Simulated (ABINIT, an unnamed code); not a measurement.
# SF6 (Im-3m): Bethe-Salpeter spectra with ABINIT, part 2 of 3

Aim: the absorption spectrum of SF6 (Im-3m) with electron-hole interaction, and what each part of the kernel does.

ABINIT 10.8.3 and the unnamed code; LDA and many-body steps on it, plane waves. Known limits of the many-body steps: not at the basis limit; coarse k mesh; bindings not settled in the k mesh.

So far. Step 5 (Excitons): The lowest state lies at 8.731 eV, 3.379 eV under the direct gap. Step 6 (Triplet (no exchange term)): The lowest triplet lies at 8.634 eV; without spin-orbit coupling triplets are dark, so no spectrum is read.

## 7. Beyond Tamm-Dancoff

Level of this step: Bethe-Salpeter equation on LDA with a scissors shift, plane waves, norm-conserving pseudopotentials (ABINIT).

run.abi reads:

```
acell 3*1.0 Angstrom
rprim 
  -2.873504736200 2.873504736200 2.873504736200
  2.873504736200 -2.873504736200 2.873504736200
  2.873504736200 2.873504736200 -2.873504736200
ntypat 2
znucl 16 9
natom 7
typat 1 2 2 2 2 2 2
xred 
  0.000000000000 0.000000000000 0.000000000000
  0.725627210000 0.725627210000 0.000000000000
  0.274372790000 0.274372790000 0.000000000000
  0.000000000000 0.274372790000 0.274372790000
  0.000000000000 0.725627210000 0.725627210000
  0.725627210000 0.000000000000 0.725627210000
  0.274372790000 0.000000000000 0.274372790000
pp_dirpath "pseudos"
pseudos "S.upf, F.upf"
ecut 36
ngkpt 2 2 2
nshiftk 1
shiftk 0 0 0
kptopt 1
chksymbreak 0
istwfk *1
occopt 1
irdwfk 1
optdriver 99
bs_calctype 1
mbpt_sciss 5.978 eV
bs_loband 15
nband 26
bs_exchange_term 1
bs_coulomb_term 11
bs_coupling 1
bs_algorithm 1
bs_freq_mesh 0 16 0.1 eV
zcut 0.15 eV
ecuteps 3.6
ecutwfn 18
inclvkb 2
irdscr 1
indata_prefix "in"
outdata_prefix "out"
tmpdata_prefix "tmp"
```

Launch:

```console
$ OMP_NUM_THREADS=1 mpirun -n 4 abinit run.abi > log
```

Numbers of over 12 decimals in the logs are rounded to 6 here.

The program printed:

```text
.Version 10.8.3 of ABINIT. v10.8.2 released Aug 2026.

 Symmetries : space group Im -3 m (#229); Bravais cI (body-center cubic)
[... echo of the input left out ...]
== DATASET  1 ==================================================================
-   mpi_nproc: 4, omp_nthreads: 1 (-1 if OMP is not activated)

--- !DatasetInfo
iteration_state: {dtset: 1, }
dimensions: {natom: 7, nkpt: 3, mband: 26, nsppol: 1, nspinor: 1, nspden: 1, mpw: 2382, }
cutoff_energies: {ecut:  18.0, pawecutdg:  -1.0, }
electrons: {nelect:   4.80000000E+01, charge:   0.00000000E+00, occopt:   1.00000000E+00, tsmear:   1.00000000E-02, }

 Exciton: Calculation of dielectric properties by solving the Bethe-Salpeter equation
 in frequency domain and reciprocal space on a transitions basis set.
 Based on a program developed by L. Reining, V. Olevano, F. Sottile,
 S. Albrecht, and G. Onida. Incorporated in ABINIT by M. Giantomassi.

.Using double precision arithmetic ; gwpc =  8

[... cell and pseudopotentials left out ...]
--------------------------------------------------------------------------------

 ==== K-mesh for the wavefunctions ====
 Number of points in the irreducible wedge :     3
[... list of points left out ...]
 Together with 48 symmetry operations and time-reversal symmetry
 yields     8 points in the full Brillouin Zone.

 ==== Q-mesh for the screening function ====
 Number of points in the irreducible wedge :     3
[... list of points left out ...]
 Together with 48 symmetry operations and time-reversal symmetry
 yields     8 points in the full Brillouin Zone.

 vcoul_init : cutoff-mode = AUXILIARY_FUNCTION
 q-points for optical limit:   1
     1)      0.000010    0.000020    0.000030
 setmesh: FFT mesh size selected  =    24x   24x   24
[...]
q = (  0.000000  0.000000  1.222210) [r.l.u.]
 q = ( -0.864233  0.864233  0.864233) [r.l.u.]
 q = (  0.864233 -0.864233  0.864233) [r.l.u.]
 q = (  0.864233  0.864233 -0.864233) [r.l.u.]
 Number of electrons calculated from density =   47.8913; Expected =   48.0000
 average of density, n =  0.074776
 r_s =    1.4725
 omega_plasma =   26.3778 [eV]

. Writing resonant excitonic Hamiltonian on file out_BSR; file size=   0.00 [Gb].
. Writing coupling excitonic Hamiltonian on file out_BSC; file size=   0.00 [Gb].
. Direct diagonalization of the full excitonic Hamiltonian, Matrix size= 320
. Using LAPACK sequential version to solve FHv = ev with H positive definite.
 First excitonic eigenvalue:    8.74 [eV].
 Last  excitonic eigenvalue:   19.20 [eV].

 GW  direct gap      12.11  0.00 [eV]
 EXC direct gap       8.74  0.00 [eV]
 EXC binding energy   3.37  0.00 [eV]

 Excitonic eigenvalues up to the GW energy gap [eV]
161 (  8.74  0.00)
162 (  8.78  0.00)
163 (  8.79  0.00)
[...]
204 ( 12.10  0.00)
205 ( 12.10  0.00)

 Macroscopic dielectric function:
 omega [eV] <KS_RPA_nlf>  <GW_RPA_nlf>  <BSE>
   0.0000   1.1806   0.0000   1.1117   0.0000   1.1319   0.0000
   0.1000   1.1807   0.0001   1.1117   0.0000   1.1320   0.0000
   0.2000   1.1807   0.0001   1.1117   0.0000   1.1320   0.0001
[...]
0.8000   1.1820   0.0005   1.1120   0.0001   1.1325   0.0002
   0.9000   1.1824   0.0006   1.1120   0.0001   1.1326   0.0002

 Writing KS-RPA macroscopic dielectric function without local fields to file: out_RPA_NLF_MDF
 Writing GW-RPA macroscopic dielectric function without local fields to file: out_GW_NLF_MDF
 Writing EXC Macroscopic dielectric function to file: out_EXC_MDF

== END DATASET(S) ==============================================================
================================================================================

 -outvars: echo values of variables after computation  --------
           etotal      0.0000000000E+00
            nband          26
             nkpt           3
          spgroup         229
 [... the other variables as echoed above ...]

 Calculation completed.
```

This step gave:

| Item | Value |
| --- | --- |
| direct gap of the transition levels | 12.11 eV |
| transitions in the window | 160 |
| lowest state | 8.74 eV |
| binding of the lowest state below the direct gap | 3.370 eV |
| Coulomb term of one mesh cell | 2.583 eV |

The binding is 1.3 times the screened Coulomb term of one mesh cell (2.58 eV), so it is not shown settled.

The lowest state lies at 8.740 eV, 3.370 eV under the direct gap.

## 8. Dielectric constant by perturbation theory

This step: unnamed code; DFT, LDA, linear response to an electric field, plane waves, PAW.

ε∞ sets how strongly the crystal screens. Perturbation theory gives it with local fields and without a sum over empty bands.

input.yaml reads:

```yaml
crystal:
  lattice:
    - [-2.8735047362, 2.8735047362, 2.8735047362]
    - [2.8735047362, -2.8735047362, 2.8735047362]
    - [2.8735047362, 2.8735047362, -2.8735047362]
  atoms:
    - { symbol: S, position: [0.0, 0.0, 0.0] }
    - { symbol: F, position: [0.72562721, 0.72562721, 0.0] }
    - { symbol: F, position: [0.27437279, 0.27437279, 0.0] }
    - { symbol: F, position: [0.0, 0.27437279, 0.27437279] }
    - { symbol: F, position: [0.0, 0.72562721, 0.72562721] }
    - { symbol: F, position: [0.72562721, 0.0, 0.72562721] }
    - { symbol: F, position: [0.27437279, 0.0, 0.27437279] }
kpoints:
  mp_grid: { grid: [6, 6, 6] }
hamiltonian:
  xc: lda
scf:
  occupations: { method: fixed }
dielectric: {}
```

Launch:

```console
$ dft run input.yaml --threads 4 --pin off --max-ram 5529MiB --backend cpu --events-out ev --progress --plain --runs-dir out
```

The program printed:

```text
Engine: dft, aarch64-unknown-linux-gnu
Pseudopotentials: kind: paw
Pseudopotential: S, paw, valence charge 6, recommended cutoff 420 eV (normal), S.paw
Pseudopotential: F, paw, valence charge 7, recommended cutoff 420 eV (normal), F.paw
Functional definition: SPW92
  exchange = slater_x
  correlation = pw_c
Crystal: 7 atoms, lattice volume = 94.906 Å³
[...]
site 2:
[...]
site 3:
[...]
site 4:
[...]
site 5:
[...]
0.00000    0.00000   -0.45145
    site 6:
        -0.45145   -0.00000   -0.00000
        -0.00000   -1.08731    0.00000
         0.00000   -0.00000   -0.45145
  Z* charge neutrality: 2.224e-5 e pre-enforcement
  k-mesh period / interband length: 29.9 Å / 0.83 Å = 35.80 at k = (0.0000, 0.0000, 0.0000), direct gap 6.166 eV — 14 or more, which is no proof of convergence
[key lines of the parts left out:]
SCF converged after 8 iterations
Free energy (F): -5628.014074 eV
Fermi energy:    -2.066797 eV
```

It took 18 s on 4 threads; peak memory 0.56 GiB; 66 s of CPU time.

The field response gives a mean ε∞ of 1.81, which the model screening below takes as its input.

## 9. Model screening

This step: ABINIT 10.8.3; Bethe-Salpeter equation on LDA with a scissors shift, plane waves, norm-conserving pseudopotentials.

run.abi: that of step 7 with these lines changed.

```diff
@@ -31,9 +31,9 @@
 mbpt_sciss 5.978 eV
-bs_loband 15
+bs_loband 11
 nband 26
 bs_exchange_term 1
-bs_coulomb_term 11
-bs_coupling 1
-bs_algorithm 1
-bs_freq_mesh 0 16 0.1 eV
+bs_coulomb_term 21
+bs_coupling 0
+bs_algorithm 2
+bs_freq_mesh 0 18 0.1 eV
 zcut 0.15 eV
@@ -42,3 +42,6 @@
 inclvkb 2
-irdscr 1
+mdf_epsinf 1.81
+irdden 1
+bs_haydock_niter 300
+bs_haydock_tol -0.02 0
 indata_prefix "in"
```

Launch:

```console
$ OMP_NUM_THREADS=1 mpirun -n 4 abinit run.abi > log
```

The program printed:

```text
.Version 10.8.3 of ABINIT. v10.8.2 released Aug 2026.

 Symmetries : space group Im -3 m (#229); Bravais cI (body-center cubic)
[... echo of the input left out ...]
== DATASET  1 ==================================================================
-   mpi_nproc: 4, omp_nthreads: 1 (-1 if OMP is not activated)

--- !DatasetInfo
iteration_state: {dtset: 1, }
dimensions: {natom: 7, nkpt: 3, mband: 26, nsppol: 1, nspinor: 1, nspden: 1, mpw: 2382, }
cutoff_energies: {ecut:  18.0, pawecutdg:  -1.0, }
[...]
0.1000   1.1969   0.0001   1.1233   0.0000   1.1504   0.0000
   0.2000   1.1970   0.0001   1.1233   0.0000   1.1504   0.0001
[...]
0.8000   1.1983   0.0005   1.1236   0.0001   1.1510   0.0002
   0.9000   1.1987   0.0006   1.1237   0.0001   1.1512   0.0003

== END DATASET(S) ==============================================================
================================================================================

 -outvars: echo values of variables after computation  --------
           etotal      0.0000000000E+00
            nband          26
             nkpt           3
          spgroup         229
 [... the other variables as echoed above ...]

 Calculation completed.
```

Numbers from this step:

- direct gap of the transition levels: 12.11 eV
- transitions in the window: 224
- Coulomb term of one mesh cell: 2.471 eV

## 10. Empty states on the mesh, 4×4×4 mesh, 43 bands

This step: DFT, LDA, plane waves, norm-conserving pseudopotentials.

run.abi: that of step 9 with these lines changed.

```diff
@@ -20,28 +20,15 @@
 ecut 36
-ngkpt 2 2 2
+ngkpt 4 4 4
 nshiftk 1
-shiftk 0 0 0
-kptopt 1
+shiftk 0.11 0.21 0.31
+kptopt 3
 chksymbreak 0
+iscf -2
+irdden 1
 istwfk *1
-occopt 1
-irdwfk 1
-optdriver 99
-bs_calctype 1
-mbpt_sciss 5.978 eV
-bs_loband 11
-nband 26
-bs_exchange_term 1
-bs_coulomb_term 21
-bs_coupling 0
-bs_algorithm 2
-bs_freq_mesh 0 18 0.1 eV
-zcut 0.15 eV
-ecuteps 3.6
-ecutwfn 18
-inclvkb 2
-mdf_epsinf 1.81
-irdden 1
-bs_haydock_niter 300
-bs_haydock_tol -0.02 0
+nband 43
+nbdbuf 4
+tolwfr 1e-09
+nstep 60
+prtvol 0
 indata_prefix "in"
```

The program printed:

```text
.Version 10.8.3 of ABINIT. v10.8.2 released Aug 2026.

 Symmetries : space group Im -3 m (#229); Bravais cI (body-center cubic)
[... echo of the input left out ...]
== DATASET  1 ==================================================================
-   mpi_nproc: 4, omp_nthreads: 1 (-1 if OMP is not activated)

--- !DatasetInfo
iteration_state: {dtset: 1, }
dimensions: {natom: 7, nkpt: 64, mband: 43, nsppol: 1, nspinor: 1, nspden: 1, mpw: 6619, }
cutoff_energies: {ecut:  36.0, pawecutdg:  -1.0, }
[...]
0.09629    0.24815    0.30531    0.30711    0.30893    0.43211    0.43571    0.45063
   0.46249    0.46959    0.47153    0.52937    0.54468    0.54789    0.56071    0.56633
   0.61246    0.65445    0.65850
 prteigrs : prtvol=0 or 1, do not print more k-points.

== END DATASET(S) ==============================================================
================================================================================

 -outvars: echo values of variables after computation  --------
            nband          43
             nkpt          64
          spgroup         229
 [... the other variables as echoed above ...]

 Calculation completed.
```

This step gave:

- gap: 6.302 eV
- k of the valence top: 0.0275, 0.0525, 0.0775
- k of the conduction bottom: 0.0275, 0.0525, 0.0775
- least direct gap: 6.302 eV
- k points computed: 64
- lowest point of the top converged band, above the valence top: 18.94 eV

On this mesh the gap is 6.302 eV.

## 11. Denser, shifted k mesh (4×4×4)

This step: Bethe-Salpeter equation on LDA with a scissors shift, plane waves, norm-conserving pseudopotentials.

run.abi: that of step 10 with these lines changed.

```diff
@@ -25,10 +25,23 @@
 chksymbreak 0
-iscf -2
+istwfk *1
+occopt 1
+irdwfk 1
+optdriver 99
+bs_calctype 1
+mbpt_sciss 5.978 eV
+bs_loband 11
+nband 27
+bs_exchange_term 1
+bs_coulomb_term 21
+bs_coupling 0
+bs_algorithm 2
+bs_freq_mesh 0 18 0.1 eV
+zcut 0.15 eV
+ecuteps 3
+ecutwfn 18
+inclvkb 2
+mdf_epsinf 1.81
 irdden 1
-istwfk *1
-nband 43
-nbdbuf 4
-tolwfr 1e-09
-nstep 60
-prtvol 0
+bs_haydock_niter 300
+bs_haydock_tol -0.02 0
 indata_prefix "in"
```

The program printed:

```text
.Version 10.8.3 of ABINIT. v10.8.2 released Aug 2026.

 Symmetries : space group Im -3 m (#229); Bravais cI (body-center cubic)
[... echo of the input left out ...]
== DATASET  1 ==================================================================
-   mpi_nproc: 4, omp_nthreads: 1 (-1 if OMP is not activated)

--- !DatasetInfo
iteration_state: {dtset: 1, }
dimensions: {natom: 7, nkpt: 64, mband: 27, nsppol: 1, nspinor: 1, nspden: 1, mpw: 2364, }
cutoff_energies: {ecut:  18.0, pawecutdg:  -1.0, }
[...]
0.1000   1.2943   0.0001   1.1912   0.0000   1.2384   0.0000
   0.2000   1.2943   0.0002   1.1912   0.0000   1.2384   0.0001
[...]
0.8000   1.2959   0.0006   1.1916   0.0002   1.2393   0.0004
   0.9000   1.2964   0.0007   1.1917   0.0002   1.2396   0.0004

== END DATASET(S) ==============================================================
================================================================================

 -outvars: echo values of variables after computation  --------
           etotal      0.0000000000E+00
            nband          27
             nkpt          64
          spgroup         229
 [... the other variables as echoed above ...]

 Calculation completed.
```

Numbers from this step:

```yaml
direct_gap_of_the_transition_levels: 12.28 eV
transitions_in_the_window: 2688
coulomb_term_of_one_mesh_cell: 1.236 eV
```

The ε₂ has structure finer than the step of the table below, so its rows give means over 0.5 eV, whole bins alone (the curve runs from 0 to 18 eV). Peaks (eV: height): BSE 9.70: 2.55, 14.50: 1.00, 15.80: 0.689, 17.10: 2.28; no electron-hole interaction 14.30: 1.31, 17.30: 0.902; Kohn-Sham, no shift 8.30: 1.29, 11.30: 0.899, 14.30: 2.15.

Mean over the three Cartesian directions of q; broadening 0.15 eV; transition window only. Limits: finite bands, cutoff and mesh; exciton not shown settled in the k mesh. ε₂ against photon energy; means over each step:

```csv
photon energy (eV),BSE,no electron-hole interaction,"Kohn-Sham, no shift"
0.5,2.2e-4,1.0e-4,4.0e-4
1.0,4.4e-4,2.0e-4,8.2e-4
1.5,6.8e-4,3.0e-4,0.00130
2.0,9.2e-4,4.0e-4,0.00180
2.5,0.00122,5.2e-4,0.00233
3.0,0.00153,6.4e-4,0.00301
3.5,0.00190,7.6e-4,0.00383
4.0,0.00230,8.9e-4,0.00492
4.5,0.00286,0.00104,0.00638
5.0,0.00353,0.00120,0.00852
5.5,0.00440,0.00138,0.0119
6.0,0.00562,0.00159,0.0182
6.5,0.00733,0.00183,0.0341
7.0,0.00996,0.00210,0.0862
7.5,0.0144,0.00244,0.365
8.0,0.0231,0.00282,0.797
8.5,0.0444,0.00330,0.948
9.0,0.127,0.00390,0.251
9.5,1.09,0.00468,0.0868
10.0,1.04,0.00570,0.134
10.5,0.128,0.00714,0.180
11.0,0.0669,0.00925,0.523
11.5,0.0505,0.0126,0.828
12.0,0.0423,0.0192,0.562
12.5,0.0489,0.0357,0.313
13.0,0.0729,0.0920,0.271
13.5,0.0696,0.380,0.340
14.0,0.231,0.827,1.42
14.5,0.820,0.918,1.62
15.0,0.293,0.234,0.820
15.5,0.398,0.0870,0.626
16.0,0.410,0.137,0.123
16.5,0.510,0.185,0.0466
17.0,1.63,0.549,0.0270
17.5,0.804,0.820,0.0182
```

## 12. Empty states on the mesh, 4×4×4 mesh, 43 bands

This step: DFT, LDA, plane waves, norm-conserving pseudopotentials.

run.abi: that of step 11 with these lines changed.

```diff
@@ -25,23 +25,10 @@
 chksymbreak 0
+iscf -2
+irdden 1
 istwfk *1
-occopt 1
-irdwfk 1
-optdriver 99
-bs_calctype 1
-mbpt_sciss 5.978 eV
-bs_loband 11
-nband 27
-bs_exchange_term 1
-bs_coulomb_term 21
-bs_coupling 0
-bs_algorithm 2
-bs_freq_mesh 0 18 0.1 eV
-zcut 0.15 eV
-ecuteps 3
-ecutwfn 18
-inclvkb 2
-mdf_epsinf 1.81
-irdden 1
-bs_haydock_niter 300
-bs_haydock_tol -0.02 0
+nband 43
+nbdbuf 4
+tolwfr 1e-09
+nstep 60
+prtvol 0
 indata_prefix "in"
```

The program printed:

```text
.Version 10.8.3 of ABINIT. v10.8.2 released Aug 2026.

 Symmetries : space group Im -3 m (#229); Bravais cI (body-center cubic)
[... echo of the input left out ...]
== DATASET  1 ==================================================================
-   mpi_nproc: 4, omp_nthreads: 1 (-1 if OMP is not activated)

--- !DatasetInfo
iteration_state: {dtset: 1, }
dimensions: {natom: 7, nkpt: 64, mband: 43, nsppol: 1, nspinor: 1, nspden: 1, mpw: 6619, }
cutoff_energies: {ecut:  36.0, pawecutdg:  -1.0, }
[...]
0.09629    0.24815    0.30531    0.30711    0.30893    0.43211    0.43571    0.45063
   0.46249    0.46959    0.47153    0.52937    0.54468    0.54789    0.56071    0.56633
   0.61246    0.65445    0.65850
 prteigrs : prtvol=0 or 1, do not print more k-points.

== END DATASET(S) ==============================================================
================================================================================

 -outvars: echo values of variables after computation  --------
            nband          43
             nkpt          64
          spgroup         229
 [... the other variables as echoed above ...]

 Calculation completed.
```

Numbers from this step:

```yaml
gap: 6.302 eV
k_of_the_valence_top: 0.0275, 0.0525, 0.0775
k_of_the_conduction_bottom: 0.0275, 0.0525, 0.0775
least_direct_gap: 6.302 eV
k_points_computed: 64
lowest_point_of_the_top_converged_band_above_the_valence_top: 18.94 eV
```

On this mesh the gap is 6.302 eV.

## 13. Denser, shifted k mesh (4×4×4)

This step: Bethe-Salpeter equation on LDA with a scissors shift, plane waves, norm-conserving pseudopotentials.

run.abi: that of step 12 with these lines changed.

```diff
@@ -25,10 +25,23 @@
 chksymbreak 0
-iscf -2
+istwfk *1
+occopt 1
+irdwfk 1
+optdriver 99
+bs_calctype 1
+mbpt_sciss 5.978 eV
+bs_loband 11
+nband 27
+bs_exchange_term 1
+bs_coulomb_term 21
+bs_coupling 0
+bs_algorithm 2
+bs_freq_mesh 0 18 0.1 eV
+zcut 0.15 eV
+ecuteps 3
+ecutwfn 18
+inclvkb 2
+mdf_epsinf 1.81
 irdden 1
-istwfk *1
-nband 43
-nbdbuf 4
-tolwfr 1e-09
-nstep 60
-prtvol 0
+bs_haydock_niter 300
+bs_haydock_tol -0.02 0
 indata_prefix "in"
```

The program printed:

```text
.Version 10.8.3 of ABINIT. v10.8.2 released Aug 2026.

 Symmetries : space group Im -3 m (#229); Bravais cI (body-center cubic)
[... echo of the input left out ...]
== DATASET  1 ==================================================================
-   mpi_nproc: 4, omp_nthreads: 1 (-1 if OMP is not activated)

--- !DatasetInfo
iteration_state: {dtset: 1, }
dimensions: {natom: 7, nkpt: 64, mband: 27, nsppol: 1, nspinor: 1, nspden: 1, mpw: 2364, }
cutoff_energies: {ecut:  18.0, pawecutdg:  -1.0, }
[...]
0.1000   1.2943   0.0001   1.1912   0.0000   1.2384   0.0000
   0.2000   1.2943   0.0002   1.1912   0.0000   1.2384   0.0001
[...]
0.8000   1.2959   0.0006   1.1916   0.0002   1.2393   0.0004
   0.9000   1.2964   0.0007   1.1917   0.0002   1.2396   0.0004

== END DATASET(S) ==============================================================
================================================================================

 -outvars: echo values of variables after computation  --------
           etotal      0.0000000000E+00
            nband          27
             nkpt          64
          spgroup         229
 [... the other variables as echoed above ...]

 Calculation completed.
```

Numbers from this step:

| Item | Value |
| --- | --- |
| direct gap of the transition levels | 12.28 eV |
| transitions in the window | 2688 |
| Coulomb term of one mesh cell | 1.236 eV |

The ε₂ has structure finer than the step of the table below, so its rows give means over 0.5 eV, whole bins alone (the curve runs from 0 to 18 eV). Peaks (eV: height): BSE 9.70: 2.55, 14.50: 1.00, 15.80: 0.689, 17.10: 2.28; no electron-hole interaction 14.30: 1.31, 17.30: 0.902; Kohn-Sham, no shift 8.30: 1.29, 11.30: 0.899, 14.30: 2.15.

Mean over the three Cartesian directions of q; broadening 0.15 eV; transition window only. Limits: finite bands, cutoff and mesh; exciton not shown settled in the k mesh. The ε₂ by photon energy; means over each step:

(Unchanged from step 11.)

[end of part 2 of 3]

[Paths, hosts, dates, memory and timing lines, banners, echoed tables and standing remarks are left out of the program output.]

[Logs are printed without paths, hosts, clocks, repeated set-up lines and the standing remarks that a program may print on its own settings, such as how far it seeks lower states.]

[Runs of the session that timed out or met a known fault of the program may be left out.]

[Hosts, paths, dates, database ids (printed as entryN), source tags and the programs' standing remarks are cut or masked in the printed files.]

[G0W0 gaps are taken among the corrected bands and points alone; a level outside them can change the order at an edge.]

[Where the unnamed code stands beside ABINIT at settings called matched, ABINIT's density can come from a denser mesh and the files from another edition; pairs whose starting gaps differed by over 0.03 eV were left out, so agreement reads better than it is.]
